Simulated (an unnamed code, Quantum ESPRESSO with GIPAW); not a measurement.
## 35Cl and 67Zn NMR of ZnCl2, calculated

The task is to compute the NMR parameters of ZnCl2 site by site.

Program: Quantum ESPRESSO with GIPAW 8.0dev (patched build). Level of theory: DFT, PBE, plane-wave PAW (pslibrary 1.0.0 recipes), scalar-relativistic, GIPAW; a patched development version of the program. Results are calculated unless marked as measured.

The database entry behind the starting cell has ideal inner coordinates that were not refined, so it need not match the best structure at ambient conditions.

## Step 1: The starting structure

It takes space group I-42d (No. 122, tetragonal). Conventional cell: a = 5.398 Å, b = 5.398 Å, c = 10.330 Å, α = 90.00°, β = 90.00°, γ = 90.00°. Nearest to Zn lie 4 Cl at 2.30 Å. Nearest to Cl lie 2 Zn at 2.30 Å. Farther neighbours and most contacts between anions are not listed.

Structure file:

```cif
data_structure
_symmetry_space_group_name_H-M 'P 1'
_symmetry_Int_Tables_number 1
_cell_length_a 6.4223
_cell_length_b 6.4223
_cell_length_c 6.4223
_cell_angle_alpha 130.299
_cell_angle_beta 130.299
_cell_angle_gamma 72.929
_cell_volume 150.50
loop_
_atom_site_label
_atom_site_type_symbol
_atom_site_fract_x
_atom_site_fract_y
_atom_site_fract_z
_atom_site_occupancy
Zn1 Zn 0.75000 0.25000 0.50000 1
Zn2 Zn 0.00000 0.00000 0.00000 1
Cl3 Cl 0.12500 0.62500 0.00000 1
Cl4 Cl 0.87500 0.87500 0.50000 1
Cl5 Cl 0.62500 0.12500 0.00000 1
Cl6 Cl 0.37500 0.37500 0.50000 1
```

The cell is an entry of the Crystallography Open Database; it need not be the form that is stable at ambient conditions.

## Step 2: Ground state

The shielding is a linear response of the occupied states, which this run provides. It is converged far beyond what an energy needs, since the response uses the wavefunctions themselves. No empty states are asked for: the response is solved without them. The mesh has a spacing of 0.42 Å⁻¹ at most. The PAW files were made with ld1.x from the pslibrary 1.0.0 recipes, with GIPAW reconstruction switched on.

scf.in reads:

```
&control
  calculation = 'scf'
  prefix = 'x'
  outdir = './tmp/'
  pseudo_dir = './'
/
&system
  ibrav = 0
  nat = 6
  ntyp = 2
  ecutwfc = 55
  ecutrho = 330
  nbnd = 26
/
&electrons
  conv_thr = 1.0d-10
  mixing_beta = 0.7
  electron_maxstep = 100
/
ATOMIC_SPECIES
  Zn 65.380 Zn.pbe-dn-kjpaw_psl.1.0.0-gipaw.UPF
  Cl 35.450 Cl.pbe-n-kjpaw_psl.1.0.0-gipaw.UPF
CELL_PARAMETERS angstrom
  -2.69900000 2.69900000 5.16500000
  2.69900000 -2.69900000 5.16500000
  2.69900000 2.69900000 -5.16500000
ATOMIC_POSITIONS crystal
  Zn 0.75000000 0.25000000 0.50000000
  Zn 0.00000000 0.00000000 0.00000000
  Cl 0.12500000 0.62500000 0.00000000
  Cl 0.87500000 0.87500000 0.50000000
  Cl 0.62500000 0.12500000 0.00000000
  Cl 0.37500000 0.37500000 0.50000000
K_POINTS automatic
  4 4 4 0 0 0
```

On the command line:

```sh
> mpirun -np 2 pw.x -nk 2 -in scf.in > scf.out
```

Output:

```text
using ibrav=0 with symmetry is DISCOURAGED, use correct ibrav instead

     bravais-lattice index     =            0
     lattice parameter (alat)  =      12.1365  a.u.
     unit-cell volume          =    1015.6234 (a.u.)^3
     number of atoms/cell      =            6
     number of atomic types    =            2
     number of electrons       =        52.00
     number of Kohn-Sham states=           26
     kinetic-energy cutoff     =      55.0000  Ry
     charge density cutoff     =     330.0000  Ry
     scf convergence threshold =      1.0E-10
     mixing beta               =       0.7000
     number of iterations used =            8  plain     mixing
     Exchange-correlation= SLA-PW-PBX-PBC
                           (   1   4   3   4   0   0   0)
[...]
Zn               12.00    65.38000     Zn( 1.00)
     Cl                7.00    35.45000     Cl( 1.00)

      8 Sym. Ops. (no inversion) found ( 4 have fractional translation)
[...]
number of k points=    13
[...]
Dense  grid:   102881 G-vectors     FFT dimensions: (  72,  72,  72)

     Smooth grid:    56027 G-vectors     FFT dimensions: (  60,  60,  60)

     Check: negative core charge=   -0.000001

     Initial potential from superposition of free atoms

     starting charge      51.9925, renormalised to      52.0000
     Starting wfcs are   34 randomized atomic wfcs

     Self-consistent Calculation

     iteration #  1     ecut=    55.00 Ry     beta= 0.70
     Davidson diagonalization with overlap
     ethr =  1.00E-02,  avg # of iterations =  1.9

     Threshold (ethr) on eigenvalues was too large:
     Diagonalizing with lowered threshold

     Davidson diagonalization with overlap
     ethr =  3.06E-04,  avg # of iterations =  3.8

     total energy              =    -805.21512197 Ry
     estimated scf accuracy    <       0.14139693 Ry

     iteration #  2     ecut=    55.00 Ry     beta= 0.70
     Davidson diagonalization with overlap
     ethr =  2.72E-04,  avg # of iterations =  2.6

     total energy              =    -805.25439279 Ry
     estimated scf accuracy    <       0.02780991 Ry

     iteration #  3     ecut=    55.00 Ry     beta= 0.70
[...]
total energy              =    -805.25946296 Ry
     estimated scf accuracy    <       0.00418455 Ry

[...]
total energy              =    -805.26093871 Ry
[...]
iteration # 13     ecut=    55.00 Ry     beta= 0.70
     Davidson diagonalization with overlap
     ethr =  9.04E-13,  avg # of iterations =  1.7

     total energy              =    -805.26093871 Ry
     estimated scf accuracy    <          1.7E-10 Ry

     iteration # 14     ecut=    55.00 Ry     beta= 0.70
     Davidson diagonalization with overlap
     ethr =  3.24E-13,  avg # of iterations =  4.1

     End of self-consistent calculation
     [one-electron energies left out]

!    total energy              =    -805.26093871 Ry
     total all-electron energy =    -10876.729421 Ry
     estimated scf accuracy    <          1.6E-11 Ry

     The total energy is the sum of the following terms:
     one-electron contribution =    -242.14582104 Ry
     hartree contribution      =     162.00098888 Ry
     xc contribution           =    -137.79689390 Ry
     ewald contribution        =    -214.74621161 Ry
     one-center paw contrib.   =    -372.57300104 Ry

     convergence has been achieved in  14 iterations
[...]
JOB DONE.
```

It converged in 14 cycles to an estimated accuracy of 2e-11 Ry, on 13 irreducible k-points.

## Step 3: Magnetic response

A uniform field breaks periodicity, so gipaw.x applies it as a wave of small q and takes the limit. It solves for the first-order states, builds the induced current and gets the field at each nucleus by Biot–Savart; the PAW spheres add what the smooth waves miss near the nuclei. pawproj makes the reconstruction use the PAW data sets' own projectors.

nmr.in reads:

```
&inputgipaw
  job = 'nmr'
  prefix = 'x'
  tmp_dir = './tmp/'
  restart_mode = 'from_scratch'
  verbosity = 'low'
  q_gipaw = 0.01
  spline_ps = .true.
  conv_threshold = 1.0d-14
  use_nmr_macroscopic_shape = .true.
  pawproj(1) = .true.
  pawproj(2) = .true.
/
```

On the command line:

```sh
> mpirun -np 2 gipaw.x -in nmr.in > nmr.out
```

Output:

```text
[banner, memory and clock lines left out]
[a note of our patched build left out]

     Parallelizing q-star over 1 images

     IMPORTANT: XC functional enforced from input :
     Exchange-correlation= PBE
                           (   1   4   3   4   0   0   0)
     Any further DFT definition will be discarded
     Please, verify this is what you really want

     Check: negative core charge=   -0.000001
[...]
alpha_pv=     27.8406 eV

     spline_ps is .false., expect some extrapolation errors

     q-space interpolation up to    66.00 Rydberg

     GIPAW job: nmr
     NMR macroscopic correction: yes
             0.6667          0.0000          0.0000
             0.0000          0.6667          0.0000
             0.0000          0.0000          0.6667
[...]
Computing the magnetic susceptibility     isolve=0    ethr=  0.1000E-13
     Starting from scratch
     k-point #    1 of    13      pool #  1
[...]
End of magnetic susceptibility calculation

     f-sum rule (1st term):
           -42.0712         -0.0000          0.0000
            -0.0000        -42.0712          0.0000
             0.0000          0.0000        -42.0643

     f-sum rule (2nd term):
            -0.6429          0.0000          0.0000
             0.0000         -0.6429         -0.0000
             0.0000          0.0000         -0.6502

     f-sum rule (should be   -42.7134):
           -42.7141         -0.0000          0.0000
            -0.0000        -42.7141          0.0000
             0.0000          0.0000        -42.7144

[... susceptibilities left out ...]
     Contributions to the NMR chemical shifts: -------------------------------

     Macroscopic shape contribution in ppm:                    9.91
             9.9150         -0.0000         -0.0000
            -0.0000          9.9150         -0.0000
            -0.0000          0.0000          9.9052

     Core contribution in ppm:

     Atom  1  Zn  pos: (  0.000000  0.420252  0.402112)  core sigma:        2275.73
     Atom  2  Zn  pos: (  0.000000  0.000000  0.000000)  core sigma:        2275.73
     Atom  3  Cl  pos: (  0.210126 -0.210126  0.603168)  core sigma:        1050.85
     Atom  4  Cl  pos: (  0.210126  0.210126  1.005280)  core sigma:        1050.85
     Atom  5  Cl  pos: ( -0.210126  0.210126  0.603168)  core sigma:        1050.85
     Atom  6  Cl  pos: (  0.210126  0.210126  0.201056)  core sigma:        1050.85

     Bare contribution in ppm:

     Atom  1  Zn  pos: (  0.000000  0.420252  0.402112)  bare sigma:          36.01
[...]
Atom  2  Zn  pos: (  0.000000  0.000000  0.000000)  bare sigma:          36.01
[...]
Atom  3  Cl  pos: (  0.210126 -0.210126  0.603168)  bare sigma:          71.15
[...]
Atom  4  Cl  pos: (  0.210126  0.210126  1.005280)  bare sigma:          71.15
[...]
Atom  5  Cl  pos: ( -0.210126  0.210126  0.603168)  bare sigma:          71.15
[...]
Atom  6  Cl  pos: (  0.210126  0.210126  0.201056)  bare sigma:          71.15
[...]
Diamagnetic contribution in ppm:

     Atom  1  Zn  pos: (  0.000000  0.420252  0.402112)  dia sigma:         214.03
[...]
Atom  2  Zn  pos: (  0.000000  0.000000  0.000000)  dia sigma:         214.03
[...]
Atom  3  Cl  pos: (  0.210126 -0.210126  0.603168)  dia sigma:          -8.29
[...]
Atom  4  Cl  pos: (  0.210126  0.210126  1.005280)  dia sigma:          -8.29
[...]
Atom  5  Cl  pos: ( -0.210126  0.210126  0.603168)  dia sigma:          -8.29
[...]
Atom  6  Cl  pos: (  0.210126  0.210126  0.201056)  dia sigma:          -8.29
[...]
Paramagnetic contribution in ppm:

     Atom  1  Zn  pos: (  0.000000  0.420252  0.402112)  para sigma:         702.76
[...]
Atom  2  Zn  pos: (  0.000000  0.000000  0.000000)  para sigma:         702.76
[...]
Atom  3  Cl  pos: (  0.210126 -0.210126  0.603168)  para sigma:        -430.84
[...]
Atom  4  Cl  pos: (  0.210126  0.210126  1.005280)  para sigma:        -430.84
[...]
Atom  5  Cl  pos: ( -0.210126  0.210126  0.603168)  para sigma:        -430.84
[...]
Atom  6  Cl  pos: (  0.210126  0.210126  0.201056)  para sigma:        -430.84
[...]
Paramagnetic US occ-occ contribution in ppm:

     Atom  1  Zn  pos: (  0.000000  0.420252  0.402112)  para_oo sigma:          -2.42
[...]
Atom  2  Zn  pos: (  0.000000  0.000000  0.000000)  para_oo sigma:          -2.42
[...]
Atom  3  Cl  pos: (  0.210126 -0.210126  0.603168)  para_oo sigma:          -2.75
[...]
Atom  4  Cl  pos: (  0.210126  0.210126  1.005280)  para_oo sigma:          -2.75
[...]
Atom  5  Cl  pos: ( -0.210126  0.210126  0.603168)  para_oo sigma:          -2.75
[...]
Atom  6  Cl  pos: (  0.210126  0.210126  0.201056)  para_oo sigma:          -2.75
[...]
Paramagnetic US L_R Q_R contribution in ppm:

     Atom  1  Zn  pos: (  0.000000  0.420252  0.402112)  para_lq sigma:       -1790.63
[...]
Atom  2  Zn  pos: (  0.000000  0.000000  0.000000)  para_lq sigma:       -1790.63
[...]
Atom  3  Cl  pos: (  0.210126 -0.210126  0.603168)  para_lq sigma:         167.86
[...]
Atom  4  Cl  pos: (  0.210126  0.210126  1.005280)  para_lq sigma:         167.86
[...]
Atom  5  Cl  pos: ( -0.210126  0.210126  0.603168)  para_lq sigma:         167.86
[...]
Atom  6  Cl  pos: (  0.210126  0.210126  0.201056)  para_lq sigma:         167.86
[...]
Total NMR chemical shifts in ppm: ---------------------------------------
     (adopting the Simpson convention for anisotropy and asymmetry)-----------

     Atom  1  Zn  pos: (  0.000000  0.420252  0.402112)  Total sigma:        1445.39
          1453.9848          6.0777         -0.0000
            -6.0777       1453.9848         -0.0000
            -0.0000         -0.0000       1428.1991

     Zn      1    anisotropy:    -25.79    eta:    0.0000
[...]
Atom  2  Zn  pos: (  0.000000  0.000000  0.000000)  Total sigma:        1445.39
[... its tensor is left out ...]
     Atom  3  Cl  pos: (  0.210126 -0.210126  0.603168)  Total sigma:         857.89
           855.2619          0.0000         35.3653
             0.0000        861.8931         -0.0000
            28.3176          0.0000        856.5279

     Cl      3    anisotropy:    -50.77    eta:    0.7637
[...]
Atom  4  Cl  pos: (  0.210126  0.210126  1.005280)  Total sigma:         857.89
[... its tensor is left out ...]
     Atom  5  Cl  pos: ( -0.210126  0.210126  0.603168)  Total sigma:         857.89
[... its tensor is left out ...]
     Atom  6  Cl  pos: (  0.210126  0.210126  0.201056)  Total sigma:         857.89
[... its tensor is left out ...]
```

The f-sum rule is met to 1.0e-3 of 42.7 (0.002 %). Converged shieldings require that this miss be small, but a small miss does not prove them.

From the symmetric part of each tensor, with principal values σ11 ≤ σ22 ≤ σ33: σ_iso is their mean, the span is σ33 − σ11 and the skew 3(σ_iso − σ22)/span. (gipaw.x prints an anisotropy in another convention.)

| site | atom no. | atoms in cell | σ_iso (ppm) | span (ppm) | skew |
| --- | --- | --- | --- | --- | --- |
| Zn | 1 | 2 | 1435 | 26 | -1.00 |
| Cl | 3 | 4 | 848.0 | 63.7 | -0.19 |

The printed totals hold a macroscopic shape term of 9.9 ppm, which is taken off the shieldings here and below (some reference lines add a sphere's term back, as they say). It is the term of a spherical sample, from the valence susceptibility, a rough estimate, since the susceptibility converges slowly and lacks part of the PAW terms. Differences within the crystal don't depend on it, but shieldings of different compounds can't be compared to better than a few ppm without it.

An axis of order three or more runs through Zn, so two principal values coincide and the skew is ±1. In this run the largest span is that of Cl (site symmetry 2), with principal values 814.1, 852.0 and 877.8 ppm.

## Step 4: Electric field gradients

35Cl and 67Zn have a quadrupole moment, which couples to the field gradient and broadens the lines. The gradient is a property of the ground-state density and needs no response; it is taken from a second code that counts the whole PAW charge. C_Q = eQV_zz/h, with Q = -0.08112 barn for 35Cl, 0.122 barn for 67Zn.

This step: DFT, PBE, plane-wave PAW, default files (PAW set soft_2), scalar-relativistic, field gradients (unnamed code), on the same atoms.

The gradients were asked for in a first single point on this cell, whose log ends:

```text
[... set-up, SCF cycles and energies left out ...]
--- PAW observables at the nuclei: V_zz in 10²¹ V/m², potentials from the cell's mean, atoms counted from 1 ---
  atom   1  Zn V_zz =    +0.033985   η = 0.0000   by run symmetry: allowed   C_q = +0.1003 MHz
  atom   2  Zn V_zz =    +0.033985   η = 0.0000   by run symmetry: allowed   C_q = +0.1003 MHz
  atom   3  Cl V_zz =   -13.484139   η = 0.7557   by run symmetry: allowed   C_q = +26.4488 MHz
  atom   4  Cl V_zz =   -13.484139   η = 0.7557   by run symmetry: allowed   C_q = +26.4488 MHz
  atom   5  Cl V_zz =   -13.484139   η = 0.7557   by run symmetry: allowed   C_q = +26.4488 MHz
  atom   6  Cl V_zz =   -13.484139   η = 0.7557   by run symmetry: allowed   C_q = +26.4488 MHz
--- Band table (eV; the first three rows and the last of 18) ---
  k-point 0: bands = ["-12.3995", "-11.7390", "-11.7390", "-11.6961", "-3.7340", "-3.6073", "-3.6073", "-3.4726", "-3.3824", "-3.2597", "-3.1915", "-3.1872", "-3.1872", "-3.1332", "-2.6301", "-1.2609", "-0.6156", "-0.6156", "-0.3340", "-0.3324", "0.1345", "0.4717", "0.4717", "1.4523", "1.4523", "1.5118", "5.4105", "7.6654", "7.8465", "9.3433", "9.3433", "11.0551"]
  k-point 1: bands = ["-12.2951", "-11.7932", "-11.7842", "-11.7092", "-3.7215", "-3.6173", "-3.6164", "-3.4565", "-3.3611", "-3.2872", "-3.2339", "-3.2076", "-3.1556", "-3.1354", "-2.5416", "-1.6766", "-0.7570", "-0.4479", "-0.4396", "0.0842", "0.3253", "0.6145", "0.6725", "0.9599", "1.2759", "1.3935", "6.0918", "7.6633", "8.5084", "9.3579", "9.7038", "10.1353"]
  k-point 2: bands = ["-12.0601", "-11.8938", "-11.8461", "-11.7869", "-3.6847", "-3.6446", "-3.5868", "-3.4790", "-3.3328", "-3.3225", "-3.2497", "-3.2297", "-3.1736", "-3.1456", "-2.4587", "-2.2055", "-0.8420", "-0.6115", "-0.3404", "0.3789", "0.5489", "0.8279", "0.9741", "1.0133", "1.1305", "1.2567", "6.6925", "7.0822", "9.3061", "9.3604", "10.1017", "10.2588"]
  k-point 17: bands = ["-12.0418", "-12.0299", "-11.7985", "-11.7381", "-3.6752", "-3.6734", "-3.5797", "-3.5633", "-3.4402", "-3.4030", "-3.3135", "-3.2787", "-3.1821", "-3.1655", "-1.9363", "-1.8022", "-0.3401", "-0.2418", "0.0079", "0.1630", "0.2220", "0.4764", "0.5672", "0.9271", "0.9599", "1.1417", "6.9966", "7.1626", "7.9388", "8.1268", "9.2369", "9.2522"]

[the lines on potentials at the nuclei are left out]
```

Wall time 4.6 s (2 threads of Arm Neoverse V2, shared host); peak memory 0.44 GiB; 8.7 s of CPU time.

The same from gipaw.x, job efg, which warns that it leaves out the neighbours' augmentation charge. V_zz in 10²¹ V/m²:

| site | unnamed code | gipaw.x | η_Q, first | η_Q, second |
| --- | --- | --- | --- | --- |
| Zn | 0.034 | 0.249 | 0.00 | 0.00 |
| Cl | -13.484 | -14.801 | 0.76 | 0.77 |

Among gradients over 0.05 the ratio is farthest from one on Zn, by 634 %; the first column is used below.

The coupling of 35Cl on Cl (spin 3/2, C_Q 26.45 MHz) is strong: ν_Q = 3C_Q/[2I(2I−1)] reaches 34 % of the Zeeman splitting at 9.4 T. Second-order theory fails there; such lines are recorded static at high field, or by NQR.

## Step 5: NMR parameters by site

Covalently bonded atoms count as neighbours within 1.18 times the sum of their radii. Otherwise a cation's neighbours lie within 1.2 times its shortest bond (1.3 for large cations, each anion's radius taken off where they differ), and an anion's are the cations that count it.

| site | atom no. | atoms in cell | surroundings | bonds (Å) | σ_iso (ppm) | C_Q (MHz) | η_Q |
| --- | --- | --- | --- | --- | --- | --- | --- |
| Zn | 1 | 2 | ZnCl4 | 2.304 | 1435 | 0.10 | 0.00 |
| Cl | 3 | 4 | bound to Zn2 | 2.304 | 848.0 | 26.4 | 0.76 |

Simulated spectrum: 35Cl static powder, 18.8 T (78.5 MHz), central transition to second order, lines broadened by 498 ppm; the axis counts ppm from the isotropic position of Cl, as −Δσ; rigid lattice, with dipolar and J couplings and satellite transitions left out.

offset (ppm), intensity and a bar:
```
    11317       0.00 
    10358       0.00 
     9399       0.00 
     8440       0.08 ###
     7555       0.26 ########
     6596       0.28 ########
     5638       0.30 #########
     4752       0.33 ##########
     3794       0.37 ###########
     2835       0.64 ###################
     2023       0.99 ##############################
     1950       0.98 #############################
      991       0.82 #########################
       32       0.77 #######################
     -927       0.77 #######################
    -1812       0.87 ##########################
    -2254       1.00 ##############################
    -2771       0.83 #########################
    -3729       0.66 ####################
    -4615       0.59 ##################
    -5573       0.53 ################
    -6532       0.48 ##############
    -7417       0.45 #############
    -8376       0.42 #############
    -9335       0.41 ############
   -10294       0.39 ############
   -11179       0.36 ###########
   -12138       0.35 ##########
   -13097       0.34 ##########
   -13982       0.32 ##########
   -14940       0.31 #########
   -15899       0.29 #########
   -16784       0.06 ##
   -17743       0.00 
   -18702       0.00 
   -19587       0.00
```

Most prominent maxima (ppm: height): 2023: 0.99, -2254: 1.00.

## Step 6: Other settings and structures

Each row names what was changed: another cutoff tests the basis.

Changes of σ_iso (ppm) against the run above (PBE, cutoffs 55 and 330 Ry, mesh 4×4×4).

| run | f-sum miss | Zn | Cl |
| --- | --- | --- | --- |
| cutoffs 35 and 280 Ry (coarse on purpose) | 0.020 | +7.7 | -0.2 |

## Step 7: What came out

| Item | Value |
| --- | --- |
| 35Cl shielding without shape term | 848.0 ppm |
| 35Cl size of C_Q | 26.45 MHz |
| 67Zn shielding without shape term | 1435 ppm |
| 67Zn size of C_Q | 0.10 MHz |

In words: 35Cl has one site (bound to Zn2), with isotropic shielding 848.0 ppm (shape term left out) and C_Q 26.45 MHz. A shift needs a reference, δ = σ_ref − σ, fixed on measured compounds; these shieldings lie outside the range that the measured compounds cover, so none is given. A finer mesh and a higher cutoff were not carried through on these files. The cheaper run with cutoffs 35 and 280 Ry is off by 0.17 ppm on Cl, and by 7.7 ppm at most. This build of gipaw.x prints that it is not audited and that its numbers are no references by themselves. It also reports spline_ps as false although the input sets it; why was not traced. 1 further run of this session failed or came with warnings and is not shown (1 stopped by an error).

[Banner, clock, file and message-heading lines were taken out of the pw.x and gipaw.x logs.]

[Logs are printed without paths, hosts, clocks, repeated set-up lines and the standing remarks that a program may print on its own settings, such as how far it seeks lower states.]

[Hosts, paths, dates, database ids (printed as entryN), source tags and the programs' standing remarks are cut or masked in the printed files.]

[Where no reference line passes its bar on scatter, no shift is given, so a measured shift of this compound may stand uncompared.]
